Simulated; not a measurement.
# Sr_i (6-fold void) (0) in a 56-atom cell of SrAl2S4 (Cccm), part 2 of 2

Wanted: the geometry of Sr_i (6-fold void) at charge 0 in SrAl2S4 (Cccm), and the states that it brings. We take a cell of 56 host atoms with 1 Sr put in.

Plane-wave PAW DFT, PBEsol and LDA; relaxation and single points of a defect supercell.

So far: Set-up; Relaxing the atoms, PBEsol.

## 3. Levels and charges at this geometry

Level of this step: plane-wave PAW DFT, PBEsol; single point of a neutral defect supercell on the structure relaxed with PBEsol.

Defect states can disperse in a cell of this size, so the energy is taken again at a 2×2×2 shifted mesh, on the relaxed structure. This run also reports how far each state near the gap is spread, and the spin density at the nuclei.

The sampling is now a 2×2×2 shifted mesh.

q0_M2.point/input.yaml

```yaml
crystal:
  checkpoint: "../q0_M2.relax.run"
  host: checkpoint
basis:
  ecutwfc: 420
  xc_grid: 2
hamiltonian:
  xc: pbesol
kpoints:
  mp_grid: { grid: [2, 2, 2], shift: [0.5, 0.5, 0.5] }
magnetization:
  spin_polarized: true
  initial_magnetization: 2
  spin_locking: { lock_magnetization: hard }
scf:
  occupations: { method: fermi_dirac, width: 0.01 }
  max_iter: 100
output:
  forces: true
  eigenvalues: true
  charged_corrections:
    epsilon: [5.15, 4.65, 4.64]
    static_epsilon: [9.32, 8.46, 7.92]
    defect_position: [0.356364, 0.370336, 0.129664]
  eigenstates: { localisation: true }
  populations: true
  efg: {}
  band_densities: [{ bands: [v1, v1] }, { bands: [c1, c1] }]
  write_density: true
  write_potential: true
  volumetric_format: npy
  elf: true
checkpoint:
  read: "../q0_M2.relax.run"
  write: "../q0_M2.point.run"
  compress: false
  write_wavefunctions: false
  write_every: 100000
```

Launch:

```
dft run input.yaml --threads 4 --pin off --max-ram 7536MiB --backend cpu --events-out ev --progress --plain --runs-dir out
```

Numbers of over 12 decimals in the logs are rounded to 6 here.

What it wrote:

```text
[...]
crystal.checkpoint: the structure is that of <dir>, a `relax` run, at its step 7: its result, under pbesol at a charge of 0 e; 57 atoms read, 0 with a starting moment; crystal.structure_sha256 for this input is
Sr: output.efg is read without spin–orbit coupling, which moves field gradients at and beside such atoms by some per cent and up to a factor of two; PAW files take it under magnetization.noncollinear and magnetization.spin_orbit
[...]
Crystal: 57 atoms, lattice volume = 1277.713 Å³
Basis set: ecut = 420 eV, 24919 PW (Γ), exchange–correlation on 200×162×160 points (8 copies of the dense FFT grid, shifted against one another)
Bands: 223, of which v1, the nominal top of the filled ones, is band 165 counted from 1 (164 counted from 0)
Symmetry: 1 space group operations
[...]
k-points: 4 of 8 (time reversal used)
[...]
Stability of the state it starts from, as read at its close in the collinear treatment: not read negative (Ritz values of 1 − χ₀K, real part plus size of imaginary part, from 1.1 to 1.8, by its mixing steps under no symmetry); [...]
Starting moments: Σ|m| = 2 μB on 57 of 57 sites; this step starts from the density that it was given
[...]
iter 1 solved again at ethr=7.06e-6 eV; its pass at ethr=3.10e-3 eV (dr2=2.33e-2 eV) is discarded
[...]
SCF iter   9: F=-68220.743060 eV  HF=-68220.743060 eV  |F-HF|=1.34e-9  |Δ(HF+E_count)|=   2.14e-8  Δρ=2.15e-7 (↑2.15e-7 ↓1.38e-7)  dr2=5.11e-9  dr2_m=9.63e-11  M=2.000 μB ∫|m|=2.065 μB  ethr=8.05e-12  ⟨swp⟩=9.0  Hψ=10072  notcnv=0
SCF 1 converged in 9 iterations: F = -68220.743060 eV  dr2 = 5.11e-9
[...]
SCF converged after 9 iterations
[...]
Magnetization: 2.0000 μB (166.0000 up, 164.0000 down)
Absolute magnetization: 2.0646 μB (∫|ρ↑−ρ↓|, with the PAW one-centre terms)
[...]
Per-site moments (μB) at R_I (Å): [(0.017979, 1.255026), (0.00942705, 1.267440), (0.00766199, 1.267483), [... 54 left out ...]
Free energy (F): -68220.743060 eV
[...]
Internal energy: -68220.741057 eV  (E = F + TS)
E sigma→0 (E₀):  -68220.742059 eV
Entropy (-TS):   -0.002002 eV (-0.035 meV/atom)
Fermi energy:    8.609153 (↑ 8.718467, ↓ 6.578978) eV
[...]
--- Forces (eV/Å), atoms counted from 1 ---
  atom   1  Sr    -0.00427679    -0.00851222    -0.00775866
  atom   2  Sr    -0.00650399    -0.00371049     0.00173944
  [... 18 atoms left out ...]
  atom  21  Al    -0.02385274     0.06906230     0.04922691
  [... 3 atoms left out ...]
  atom  25  S      0.01941864     0.02777797     0.00562904
  [... 6 atoms left out ...]
  atom  32  S     -0.01655568    -0.02374861    -0.00993032
  atom  33  S      0.03884222     0.02042294     0.01169729
  [... 3 atoms left out ...]
  atom  37  S     -0.03400149    -0.03611991    -0.00108473
  [... 11 atoms left out ...]
  atom  49  S     -0.01280405     0.02848592    -0.00118142
  [... 1 atom left out ...]
  atom  51  S      0.03987731    -0.00463722     0.04133947
  [... 1 atom left out ...]
  atom  53  S     -0.01840863    -0.00344486    -0.06801340
  atom  54  S     -0.03159963    -0.02364757    -0.03664766
  [... 2 atoms left out ...]
  atom  57  Sr     0.01554283     0.00547425    -0.00309373
  max |Σ_I F_I| component: 2.21e-6 eV/Å
--- PAW observables at the nuclei: V_zz in 10²¹ V/m², potentials from the cell's mean, atoms counted from 1 ---
  [... 40 lines on atoms farther from the defect left out ...]
  atom  21  Al V_zz =    -1.110726   η = 0.2198   by run symmetry: allowed
            electrostatic potential = -1226.882424 V   contact ρ = 10041.505101 e/Å³   contact ρ_s (e/Å³): all electrons +0.229957, valence +0.234046
  [... 6 lines on atoms farther from the defect left out ...]
  atom  25  S  V_zz =    -4.522017   η = 0.7318   by run symmetry: allowed
[...]
atom  32  S  V_zz =    -4.527093   η = 0.7404   by run symmetry: allowed
[...]
atom  33  S  V_zz =    -4.530847   η = 0.7525   by run symmetry: allowed
[...]
atom  37  S  V_zz =    -4.554674   η = 0.7518   by run symmetry: allowed
[...]
atom  49  S  V_zz =    -4.588303   η = 0.6503   by run symmetry: allowed
[...]
atom  51  S  V_zz =    -4.577339   η = 0.6341   by run symmetry: allowed
[...]
atom  53  S  V_zz =    -4.561436   η = 0.6800   by run symmetry: allowed
[...]
atom  54  S  V_zz =    -4.609628   η = 0.6772   by run symmetry: allowed
[...]
atom  57  Sr V_zz =    +2.711026   η = 0.5963   by run symmetry: allowed
[...]
--- Band table (eV; the first three rows and the last of 8) ---
[...]
[... further k-points left out ...]
--- Löwdin populations: 57 sites ---
  site symbol       q [e]    m [muB]
     0     Sr      8.3421     0.0260
     1     Sr      8.3212     0.0053
  [... 18 atoms left out ...]
    20     Al      2.5096     0.0376
  [... 3 atoms left out ...]
    24      S      6.5860     0.0028
  [... 6 atoms left out ...]
    31      S      6.5879     0.0025
    32      S      6.5872     0.0028
  [... 3 atoms left out ...]
    36      S      6.5892     0.0028
  [... 11 atoms left out ...]
    48      S      6.5876     0.0035
  [... 1 atom left out ...]
    50      S      6.5875     0.0038
  [... 1 atom left out ...]
    52      S      6.5889     0.0043
    53      S      6.5898     0.0043
  [... 2 atoms left out ...]
    56     Sr      8.3811     0.0629
  spilling = 0.014930 (of n_electrons = 330.000000)
--- Band densities, each state counted as filled ---
  window                                       electrons  max residual (eV)  cut levels
  bands: [v1, v1]                    1.000000 + 1.000000             3.4e-4           0
  bands: [c1, c1]                    1.000000 + 1.000000             3.0e-4           0
```

Run time: 1.9 min. Hardware: 4 threads of Intel Xeon 6975P-C (Granite Rapids), shared host; peak memory 5.6 GiB.

The column dr2 measures how far the density is from self-consistency, as an energy; F and HF (Harris–Foulkes) agree once it is small.

Under PBEsol at a 2×2×2 shifted mesh the largest force component on this structure is 0.07 eV/Å.

From eigenstates.tsv, first k-point; energies on the run's zero. The participation number counts the atoms that a state is spread over, of 57; bands count from 0.

| spin | band | energy (eV) | occupation | participation | largest share on | share |
| --- | --- | --- | --- | --- | --- | --- |
| down | 158 | 4.273 | 1.00 | 21.5 | S42 | 0.12 |
| down | 159 | 4.468 | 1.00 | 36.7 | S48 | 0.04 |
| down | 160 | 4.525 | 1.00 | 35.8 | S39 | 0.05 |
| down | 161 | 4.560 | 1.00 | 35.7 | S41 | 0.04 |
| down | 162 | 4.581 | 1.00 | 37.5 | S45 | 0.04 |
| down | 163 | 4.601 | 1.00 | 37.3 | S26 | 0.04 |
| down | 164 | 8.528 | 0.00 | 18.6 | Sr57 | 0.13 |
| down | 165 | 8.709 | 0.00 | 43.0 | Sr1 | 0.06 |
| down | 166 | 8.824 | 0.00 | 47.0 | Al21 | 0.04 |
| down | 167 | 8.865 | 0.00 | 49.6 | Sr2 | 0.04 |
| down | 168 | 8.885 | 0.00 | 48.5 | Sr3 | 0.05 |
| up | 160 | 4.516 | 1.00 | 35.7 | S39 | 0.05 |
| up | 161 | 4.551 | 1.00 | 35.7 | S41 | 0.04 |
| up | 162 | 4.571 | 1.00 | 37.6 | S45 | 0.04 |
| up | 163 | 4.590 | 1.00 | 37.3 | S26 | 0.04 |
| up | 164 | 7.981 | 1.00 | 10.0 | Sr57 | 0.18 |
| up | 165 | 8.601 | 1.00 | 41.0 | Sr4 | 0.06 |
| up | 166 | 8.751 | 0.04 | 36.8 | Sr8 | 0.07 |
| up | 167 | 8.782 | 0.00 | 48.9 | Al21 | 0.03 |
| up | 168 | 8.823 | 0.00 | 51.4 | Sr3 | 0.04 |
| up | 169 | 8.867 | 0.00 | 43.4 | Sr2 | 0.06 |
| up | 170 | 8.909 | 0.00 | 52.7 | Sr3 | 0.03 |

Under PBEsol at the first k-point of a 2×2×2 shifted mesh, the highest filled state is spin up, spread over 41 of 57 atoms, and the lowest empty one, 0.07 eV below it, is spin down, spread over 19 of 57 atoms.

Valence electrons by atom (Löwdin), nearest atoms first, with the excess over far atoms of the same element, which can also hold differences between inequivalent host sites (the log counts sites from 0):

| atom | distance from the centre (Å) | electrons | excess |
| --- | --- | --- | --- |
| Sr57 | 0.29 | 8.381 | 0.046 |
| S33 | 2.87 | 6.587 | 0.026 |
| S49 | 2.89 | 6.588 | 0.027 |
| S37 | 2.97 | 6.589 | 0.028 |
| S54 | 3.02 | 6.590 | 0.029 |
| S51 | 3.13 | 6.588 | 0.027 |
| S53 | 3.27 | 6.589 | 0.028 |
| S25 | 3.28 | 6.586 | 0.025 |

The largest moments in the atoms' spheres: Sr57 0.13, Sr8 0.08, Sr5 0.08, Sr4 0.02, Sr1 0.02, Sr6 0.02 μB.

Contact couplings A = (2/3) μ0 ge μB gN μN ρs / (2S h), for each element's most abundant magnetic isotope:

| atom | isotope | distance from the centre (Å) | contact spin density (e/Å³) | A (MHz) |
| --- | --- | --- | --- | --- |
| Sr8 | 87Sr | 3.58 | 2.81 | -40.5 |
| Sr5 | 87Sr | 3.58 | 2.75 | -39.6 |
| Al23 | 27Al | 4.74 | 0.435 | 37.6 |
| Al19 | 27Al | 4.58 | 0.421 | 36.3 |
| Al13 | 27Al | 5.00 | 0.415 | 35.8 |
| Al12 | 27Al | 4.84 | 0.399 | 34.5 |
| Al22 | 27Al | 4.77 | 0.330 | 28.5 |
| Al14 | 27Al | 3.73 | 0.315 | 27.2 |
| Al18 | 27Al | 4.58 | 0.290 | 25.0 |
| Sr57 | 87Sr | 0.29 | 1.59 | -22.9 |

Spin density in the ac plane at fractional y = 0.370, through the centre, with atoms of Sr and Al and S within 0.45 Å of it.

Values in units of 1e-2 e/Å³, 13 rows by 16 columns, each cell a mean:
```
 0.0  0.0  0.0  0.1  0.1  0.1  0.1  0.3  0.2  0.0  0.0  0.3  0.2  0.1  0.0  0.0
 0.0  0.0  0.0  0.1  0.0  0.0  0.0 -0.1  0.1  0.0  0.1  0.2  0.1  0.0  0.0  0.0
 0.0  0.1  0.1  0.1  0.1  0.1  0.3  0.2  0.0  0.0  0.0  0.1  0.1  0.1  0.0  0.0
 0.1  0.2  0.3  0.1  0.1  0.2  0.1  0.1  0.2  0.2  0.1  0.1  0.0  0.1  0.1  0.0
 0.2  0.2  0.2  0.2  0.1  0.2  0.1  0.1  0.2  0.3  0.1  0.2  0.1  0.1  0.2  0.1
 0.0  0.1  0.1  0.2  0.1  0.1  0.2  0.1  0.1  0.2  0.1  0.2  0.2  0.1  0.0  0.1
 0.0  0.0  0.1  0.1  0.1  0.1  0.2  0.1  0.1  0.1  0.0  0.1  0.1  0.1  0.0  0.1
 0.0  0.1  0.0  0.0  0.1  0.0  0.2  0.2  0.1  0.1  0.0  0.0  0.1  0.0  0.0  0.0
 0.0  0.1  0.1 -0.1  0.1  0.1  0.0  0.1  0.2  0.1  0.0  0.0  0.0  0.0  0.0  0.1
 0.0  0.2  0.3  0.3  0.2  0.2  0.2  0.1  0.1  0.2  0.1  0.1  0.0  0.0  0.0  0.0
 0.1  0.2  0.4  0.4  0.6  0.5  0.7  0.3  0.1  0.2  0.2  0.1  0.1  0.1  0.1  0.0
 0.1  0.1  0.1  0.3  0.4  1.1  0.6  0.7  0.3  0.2  0.1  0.2  0.0  0.0  0.0  0.0
 0.0  0.0  0.1  0.2  0.3  0.3  0.2  0.3  0.2  0.1  0.1  0.3  0.1  0.1  0.0  0.0
```
Columns run along a (14.7 Å), rows up along c (11.9 Å). Atoms in or near the plane, at fractional coordinates: Sr at (0.87, 0.13), Sr at (0.88, 0.63), Al at (0.62, 0.12), Al at (0.62, 0.62), Al at (0.13, 0.13), Al at (0.13, 0.63), S at (0.67, 0.41), S at (0.16, 0.43), S at (0.16, 0.93), S at (0.92, 0.34), S at (0.92, 0.83), S at (0.42, 0.84), Sr at (0.37, 0.13).

Valence density in the ac plane at fractional y = 0.370, through the centre, with atoms of Sr and Al and S within 0.45 Å of it. It is the smooth field of the valence electrons, not physical close to the nuclei.

Values in e/Å³, 13 rows by 16 columns, each cell a mean:
```
0.1 0.8 0.9 0.4 0.1 0.1 0.3 0.1 0.1 0.7 1.0 0.3 0.1 0.1 0.2 0.1
0.1 0.3 0.8 0.7 0.1 0.2 0.8 0.7 0.1 0.2 0.9 0.6 0.1 0.2 0.8 0.7
0.5 0.1 0.1 0.2 0.1 0.1 0.5 1.0 0.5 0.1 0.1 0.2 0.1 0.1 0.6 1.0
0.5 0.2 0.1 0.0 0.0 0.0 0.1 0.3 0.5 0.2 0.1 0.1 0.2 0.9 0.4 0.4
0.1 0.1 0.1 0.1 0.0 0.0 0.0 0.0 0.1 0.1 0.1 0.1 0.2 2.0 1.8 0.3
0.1 0.3 0.2 0.1 0.0 0.0 0.0 0.0 0.1 0.3 0.2 0.1 0.1 0.6 1.9 0.8
0.2 0.8 0.8 0.2 0.0 0.1 0.0 0.0 0.1 0.7 0.8 0.2 0.1 0.1 0.2 0.2
0.1 0.5 0.9 0.7 0.1 0.2 0.4 0.2 0.1 0.5 1.0 0.6 0.1 0.2 0.6 0.3
0.3 0.1 0.4 0.6 0.1 0.1 0.8 0.9 0.2 0.1 0.5 0.6 0.1 0.1 0.8 1.0
0.6 0.1 0.1 0.1 0.2 0.2 0.3 0.8 0.6 0.1 0.1 0.1 0.2 0.2 0.3 0.8
0.3 0.2 0.1 0.1 0.3 1.8 1.0 0.2 0.3 0.2 0.1 0.1 0.3 1.8 1.0 0.2
0.1 0.2 0.1 0.1 0.1 1.4 2.2 0.6 0.1 0.2 0.1 0.1 0.1 1.4 2.3 0.6
0.2 0.6 0.5 0.1 0.1 0.1 0.9 0.5 0.2 0.5 0.4 0.1 0.1 0.1 0.8 0.5
```
Columns run along a (14.7 Å), rows up along c (11.9 Å). Atoms in or near the plane, at fractional coordinates: Sr at (0.87, 0.13), Sr at (0.88, 0.63), Al at (0.62, 0.12), Al at (0.62, 0.62), Al at (0.13, 0.13), Al at (0.13, 0.63), S at (0.67, 0.41), S at (0.16, 0.43), S at (0.16, 0.93), S at (0.92, 0.34), S at (0.92, 0.83), S at (0.42, 0.84), Sr at (0.37, 0.13).

ELF in the ac plane at fractional y = 0.370, through the centre, with atoms of Sr and Al and S within 0.45 Å of it. It is the smooth field of the valence electrons, not physical close to the nuclei.

Ten even steps from '0' (0.01) to '9' (0.91), each cell a mean:
```
05997578741001343210016998898520012443100
02799437873003689874103898788741015899852
41269978986202799999621379999973015999998
84114899997401599878962026999985103899789
98510146787410269977886200368873100489768
99852001233210026899998520002221111137988
99962111000000001467899841100000488731478
57740012100000000013468620121100598787213
12320001220000000000013200013210278327830
02454100121000000000013431001321027846971
14788963111000000000146788521221001589983
15899998521000011000157899985210000024551
04898578851001355420037998898520013553100
01699525874003689874114898568851015899862
41159977896202799998511489888974015999998
85113799998411599889862027999996203898779
98510146775200269877985201368874100489768
99841001221011015888998510002321111037999
99962111000268752268899731110001478731478
57620012100289888413578620121100598886213
12310001320059615851123200013210278327720
13454100221016854884013430001321038846961
15789852121000378985125788521221001689972
16999997411000013553026899985210000024541
```
Columns run along a (14.7 Å), rows up along c (11.9 Å). Atoms in or near the plane, at fractional coordinates: Sr at (0.87, 0.13), Sr at (0.88, 0.63), Al at (0.62, 0.12), Al at (0.62, 0.62), Al at (0.13, 0.13), Al at (0.13, 0.63), S at (0.67, 0.41), S at (0.16, 0.43), S at (0.16, 0.93), S at (0.92, 0.34), S at (0.92, 0.83), S at (0.42, 0.84), Sr at (0.37, 0.13).

## 4. Single point on the relaxed structure, LDA

LDA on the same structure is run to see how far the result rests on the functional, though not on the errors that semilocal functionals share; the sampling changes too, to one point at (¼, ¼, ¼), so differences hold both changes.

The sampling is now one point at (¼, ¼, ¼).

q0_M2.lda/input.yaml

```yaml
crystal:
  checkpoint: "../q0_M2.relax.run"
  host: checkpoint
basis:
  ecutwfc: 420
  xc_grid: 2
hamiltonian:
  xc: lda
kpoints:
  mp_grid: { grid: [1, 1, 1], shift: [0.25, 0.25, 0.25] }
magnetization:
  spin_polarized: true
  initial_magnetization: 2
  spin_locking: { lock_magnetization: hard }
scf:
  occupations: { method: fermi_dirac, width: 0.01 }
  max_iter: 100
output:
  forces: true
  eigenvalues: true
  charged_corrections:
    epsilon: [5.15, 4.65, 4.64]
    static_epsilon: [9.32, 8.46, 7.92]
    defect_position: [0.356364, 0.370336, 0.129664]
checkpoint:
  write: "../q0_M2.lda.run"
  compress: false
  write_wavefunctions: false
  write_every: 100000
```

What it wrote:

```text
[...]
Crystal: 57 atoms, lattice volume = 1277.713 Å³
Basis set: ecut = 420 eV, 24919 PW (Γ), exchange–correlation on 200×162×160 points (8 copies of the dense FFT grid, shifted against one another)
Bands: 223, of which v1, the nominal top of the filled ones, is band 165 counted from 1 (164 counted from 0)
Symmetry: 1 space group operations
[...]
k-points: 1
[...]
Starting moments: Σ|m| = 2 μB on 57 of 57 sites
[...]
SCF iter   1: F=—  HF=-67128.514780 eV  |F-HF|=—  |Δ(HF+E_count)|=         —  Δρ=2.01e-2 (↑2.01e-2 ↓1.88e-2)  dr2=4.68e1  dr2_m=1.49e-1  M=2.000 μB ∫|m|=2.006 μB  β_m=0.30  ethr=3.10e-3  ⟨swp⟩=11.0  Hψ=2934  notcnv=0  defer=18
[...]
Fermi energy:    8.273807 (↑ 8.466434, ↓ 6.307471) eV
[...]
--- Forces (eV/Å), atoms counted from 1 ---
  atom   1  Sr    -0.00248121     0.00123913    -0.00098475
  atom   2  Sr     0.00478872     0.00197177     0.00027603
  [... 18 atoms left out ...]
  atom  21  Al    -0.00651810    -0.01416041    -0.00651038
  [... 3 atoms left out ...]
  atom  25  S      0.00688876    -0.12255844    -0.02534663
  [... 6 atoms left out ...]
  atom  32  S     -0.00718448     0.13107499    -0.01337240
  atom  33  S     -0.00140849    -0.12231645     0.01483064
  [... 3 atoms left out ...]
  atom  37  S      0.00629849     0.12648904     0.02615436
  [... 11 atoms left out ...]
  atom  49  S     -0.03874872     0.01894209    -0.11525170
  [... 1 atom left out ...]
  atom  51  S      0.03796124    -0.01967360    -0.11959874
  [... 1 atom left out ...]
  atom  53  S     -0.03763245    -0.02303032     0.12134727
  atom  54  S      0.03921193     0.02241211     0.11659166
  [... 2 atoms left out ...]
  atom  57  Sr     0.00874983    -0.00468806    -0.00216154
  max |Σ_I F_I| component: 4.71e-6 eV/Å
--- Band table (eV) ---
[...]
[key lines of the parts left out:]
SCF converged after 11 iterations
Magnetization: 2.0000 μB (166.0000 up, 164.0000 down)
Free energy (F): -67112.981795 eV
```

Wall time 23 s (4 threads); peak memory 3 GiB; 89 s of CPU time.

Under LDA at one point at (¼, ¼, ¼) the largest force component on this structure is 0.15 eV/Å, so it isn't at rest in these settings.

The largest moments in the atoms' spheres: Sr57 0.11, Sr8 0.07, Sr5 0.07, Sr4 0.03, Sr1 0.03, Sr6 0.03 μB.

From the caveats of place-levels on the PBEsol run of this state at a 2×2×2 shifted mesh, each cut to its opening words:

- charge 0 (2 μB): its displacements don't fall off away from the defect: farther atoms stand 0.073 Å off the host's places
- charge 0 (2 μB): its moments are held at its close (magnetization.spin_locking), by a field of 0.095 eV a Bohr magneton, and its energy and levels are of the state that this [...]

## 5. Summary of results

| Quantity | Value |
| --- | --- |
| charge | 0 |
| total moment | 2.00 μB, locked in the input |
| energy over the lowest state of this charge, uncorrected | 0.13 eV |
| energy gained in the first finished relaxation of this state as set up | 2.20 eV, from the start as set up |
| largest displacement from the places given at the start (PBEsol) | 0.61 Å |
| neighbours of Sr57 (PBEsol) | S 3.06, S 3.07, S 3.07, S 3.08, S 3.11, S 3.11, S 3.11, S 3.12 Å |
| highest filled state at the first k-point | spin up, spread over 41 of 57 atoms |
| lowest empty state at the first k-point | 0.07 eV below it, spin down, spread over 19 of 57 atoms |

At charge 0 the cell relaxes by 2.20 eV from its start (a figure that depends in part on that start) in its first finished relaxation; after the last one (PBEsol) atoms stand up to 0.61 Å from the places given at the start; at the first k-point the highest filled state is spread over 41 of 57 atoms and the lowest empty one lies 0.07 eV below it. place-levels (PBEsol) holds charge 0 at 0 μB (lowest) and 2 μB (0.13 eV over the lowest), and puts (+1/0) at 3.61 eV and (0/−1) at 3.83 eV (with band filling) above the valence top, with a gap of 3.80 eV. Another run of this charge, with another spin or start, lies 0.13 eV lower under PBEsol at a 2×2×2 shifted mesh, a margin that sampling or further relaxation can turn. The energy fell by 2.200 eV from the randomly displaced start; against the sites as typed, Sr8 ends farthest off, by 0.61 Å, once the mean shift is taken out. Under PBEsol the spin or a carrier reads as spread out; as far as it is, those hyperfine couplings shrink as the cell grows and aren't those of a centre alone. What this leaves open: PBEsol makes the gap too small and tends to spread out bound carriers.

[Logs are printed without paths, hosts, clocks, repeated set-up lines and the standing remarks that a program may print on its own settings, such as how far it seeks lower states.]

[Hosts, paths, dates, database ids (printed as entryN), source tags and the programs' standing remarks are cut or masked in the printed files.]

[A defect's name tells the site on which it was built; relaxed atoms can leave that site.]

[For some hosts the program warned that the k-mesh of the response run may be too coarse for force constants and the static dielectric constant; such warnings are not shown here.]
